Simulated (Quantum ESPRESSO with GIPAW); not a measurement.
# Solid-state NMR of KOH by GIPAW

Aim: the magnetic shielding of every site in KOH.

Method: DFT, PBEsol, plane-wave PAW (pslibrary 1.0.0 recipes), scalar-relativistic, GIPAW; a patched development version of the program, in Quantum ESPRESSO with GIPAW 8.0dev (patched build).

### 1. Starting point

Symmetry: P2_1/c, No. 14, monoclinic system. The conventional cell has a = 5.903 Å, b = 3.942 Å, c = 7.922 Å, α = 90.00°, β = 113.95°, γ = 90.00°. K has 4 H at 2.64 to 2.96 Å and 6 O at 2.70 to 3.07 Å nearest. Nearest to O lie 3 H at 0.99 to 3.01 Å and 6 K at 2.70 to 3.07 Å. H has 2 O at 0.99 to 2.02 Å and 2 H at 2.11 Å and 4 K at 2.64 to 2.96 Å nearest. Farther neighbours and most contacts between anions are not listed.

The cell is an entry of the Crystallography Open Database; it need not be the form that is stable at ambient conditions.

This structure had its atoms relaxed beforehand (DFT, PBEsol, plane-wave PAW (pslibrary 1.0.0 recipes), Quantum ESPRESSO with GIPAW), starting from the database entry, since shieldings follow bond lengths closely.

### 2. Ground state

The shielding is a linear response of the occupied states, which this run provides. It is converged far beyond what an energy needs, since the response uses the wavefunctions themselves. No empty states are asked for: the response is solved without them. The mesh has a spacing of 0.32 Å⁻¹ at most. The PAW files were made with ld1.x from the pslibrary 1.0.0 recipes, with GIPAW reconstruction switched on.

File run_scf.py:

```python
from ase import Atoms
from ase.calculators.espresso import Espresso, EspressoProfile

atoms = Atoms(
    ['K', 'K', 'K', 'K', 'O', 'O', 'O', 'O', 'H', 'H', 'H', 'H'],
    cell=[
        [5.90300000, 0.00000000, 0.00000000],
        [0.00000000, 3.94200000, 0.00000000],
        [-3.21638017, 0.00000000, 7.23956890],
    ],
    scaled_positions=[
        [0.28385947, 0.75642466, 0.56397148],
        [0.71614053, 0.25642466, 0.93602852],
        [0.71614053, 0.24357534, 0.43602852],
        [0.28385947, 0.74357534, 0.06397148],
        [0.79493783, 0.78208864, 0.71979440],
        [0.20506217, 0.28208864, 0.78020560],
        [0.20506217, 0.21791136, 0.28020560],
        [0.79493783, 0.71791136, 0.21979440],
        [0.93090124, 0.62177195, 0.73456888],
        [0.06909876, 0.12177195, 0.76543112],
        [0.06909876, 0.37822805, 0.26543112],
        [0.93090124, 0.87822805, 0.23456888],
    ],
    pbc=True,
)
atoms.calc = Espresso(
    profile=EspressoProfile(command='mpirun -np 4 pw.x -nk 4', pseudo_dir='./'),
    pseudopotentials={
        'K': 'K.pbesol-spn-kjpaw_psl.1.0.0-gipaw.UPF',
        'O': 'O.pbesol-n-kjpaw_psl.1.0.0-gipaw.UPF',
        'H': 'H.pbesol-kjpaw_psl.1.0.0-gipaw.UPF',
    },
    input_data={
        'control': {'calculation': 'scf', 'prefix': 'x', 'outdir': './tmp/'},
        'system': {'ecutwfc': 55, 'ecutrho': 330, 'nbnd': 32},
        'electrons': {'conv_thr': 1.0e-10, 'mixing_beta': 0.7, 'electron_maxstep': 100},
    },
    kpts=(4, 5, 3),
    koffset=(1, 1, 1),
)
print('energy', atoms.get_potential_energy(), 'eV')
```

ASE writes espresso.pwi from it and starts pw.x, whose log goes to espresso.pwo.

File espresso.pwi:

```
&CONTROL
   calculation      = 'scf'
   outdir           = './tmp/'
   prefix           = 'x'
   pseudo_dir       = './'
/
&SYSTEM
   nbnd             = 32
   ecutwfc          = 55
   ecutrho          = 330
   ntyp             = 3
   nat              = 12
   ibrav            = 0
/
&ELECTRONS
   electron_maxstep = 100
   conv_thr         = 1e-10
   mixing_beta      = 0.7
/
&IONS
/
&CELL
/
&FCP
/
&RISM
/
ATOMIC_SPECIES
K 39.0983 K.pbesol-spn-kjpaw_psl.1.0.0-gipaw.UPF
O 15.999 O.pbesol-n-kjpaw_psl.1.0.0-gipaw.UPF
H 1.008 H.pbesol-kjpaw_psl.1.0.0-gipaw.UPF

K_POINTS automatic
4 5 3  1 1 1

CELL_PARAMETERS angstrom
5.90300000000000 0.00000000000000 0.00000000000000
0.00000000000000 3.94200000000000 0.00000000000000
-3.21638017000000 0.00000000000000 7.23956890000000

ATOMIC_POSITIONS angstrom
K -0.1383242333 2.9818260097 4.0829103871  
K 1.2167539783 1.0108260097 6.7764429629  
K 2.8249440633 0.9601739903 3.1566585129  
K 1.4698658517 2.9311739903 0.4631259371  
O 2.3773855759 3.0829934189 5.2110011526  
O -1.2989558309 1.1119934189 5.6483521974  
O 0.3092342541 0.8590065811 2.0285677474  
O 3.9855756609 2.8300065811 1.5912167026  
H 3.1324572406 2.4510250269 5.3179620186  
H -2.0540274956 0.4800250269 5.5413913314  
H -0.4458374106 1.4909749731 1.9216068814  
H 4.7406473256 3.4619749731 1.6981775686
```

Started as:

```
$ python run_scf.py
```

Log:

```text
Warning: card &CELL ignored
Warning: card &FCP ignored
Warning: card &RISM ignored

     using ibrav=0 with symmetry is DISCOURAGED, use correct ibrav instead

     bravais-lattice index     =            0
     lattice parameter (alat)  =      11.1551  a.u.
     unit-cell volume          =    1136.8383 (a.u.)^3
     number of atoms/cell      =           12
     number of atomic types    =            3
     number of electrons       =        64.00
     number of Kohn-Sham states=           32
     kinetic-energy cutoff     =      55.0000  Ry
     charge density cutoff     =     330.0000  Ry
     scf convergence threshold =      1.0E-10
     mixing beta               =       0.7000
     number of iterations used =            8  plain     mixing
     Exchange-correlation= SLA-PW-PSX-PSC
                           (   1   4  10   8   0   0   0)
[...]
K                 9.00    39.09830     K ( 1.00)
     O                 6.00    15.99900     O ( 1.00)
     H                 1.00     1.00800     H ( 1.00)

      4 Sym. Ops., with inversion, found ( 2 have fractional translation)
[...]
number of k points=    18
[...]
Dense  grid:   115089 G-vectors     FFT dimensions: (  72,  48,  90)

     Smooth grid:    62667 G-vectors     FFT dimensions: (  54,  36,  72)

     Check: negative core charge=   -0.000003

     Initial potential from superposition of free atoms

     starting charge      63.9257, renormalised to      64.0000
     Starting wfcs are   52 randomized atomic wfcs

     Self-consistent Calculation

     iteration #  1     ecut=    55.00 Ry     beta= 0.70
     Davidson diagonalization with overlap
     ethr =  1.00E-02,  avg # of iterations =  2.0

     total energy              =    -613.87275759 Ry
     estimated scf accuracy    <       2.55354447 Ry

     iteration #  2     ecut=    55.00 Ry     beta= 0.70
     Davidson diagonalization with overlap
     ethr =  3.99E-03,  avg # of iterations =  5.0

     total energy              =    -614.66233953 Ry
     estimated scf accuracy    <       4.40218206 Ry

     iteration #  3     ecut=    55.00 Ry     beta= 0.70
     Davidson diagonalization with overlap
     ethr =  3.99E-03,  avg # of iterations =  5.6

     total energy              =    -615.03661778 Ry
     estimated scf accuracy    <       0.30518097 Ry

[...]
total energy              =    -615.36675175 Ry
[...]
iteration # 38     ecut=    55.00 Ry     beta= 0.70
     Davidson diagonalization with overlap
     ethr =  3.96E-12,  avg # of iterations =  2.0

     total energy              =    -615.36675175 Ry
     estimated scf accuracy    <          6.6E-10 Ry

     iteration # 39     ecut=    55.00 Ry     beta= 0.70
     Davidson diagonalization with overlap
     ethr =  1.03E-12,  avg # of iterations =  5.0

     End of self-consistent calculation
     [one-electron energies left out]

!    total energy              =    -615.36675175 Ry
     total all-electron energy =     -5415.917733 Ry
     estimated scf accuracy    <          6.3E-11 Ry

     The total energy is the sum of the following terms:
     one-electron contribution =    -121.36942219 Ry
     hartree contribution      =      89.83581330 Ry
     xc contribution           =     -77.11747792 Ry
     ewald contribution        =    -254.40983076 Ry
     one-center paw contrib.   =    -252.30583418 Ry

     convergence has been achieved in  39 iterations
[...]
JOB DONE.
```

The job ended after 2.4 min (4 MPI ranks of Arm Neoverse V1, shared host; peak memory 1 GiB).

It converged in 39 cycles to an estimated accuracy of 6e-11 Ry, on 18 irreducible k-points.

(Part 1 of 2 ends here.)

[Banner, clock, file and message-heading lines were taken out of the pw.x and gipaw.x logs.]

[Logs are printed without paths, hosts, clocks, repeated set-up lines and the standing remarks that a program may print on its own settings, such as how far it seeks lower states.]

[Hosts, paths, dates, database ids (printed as entryN), source tags and the programs' standing remarks are cut or masked in the printed files.]

[Where no reference line passes its bar on scatter, no shift is given, so a measured shift of this compound may stand uncompared.]
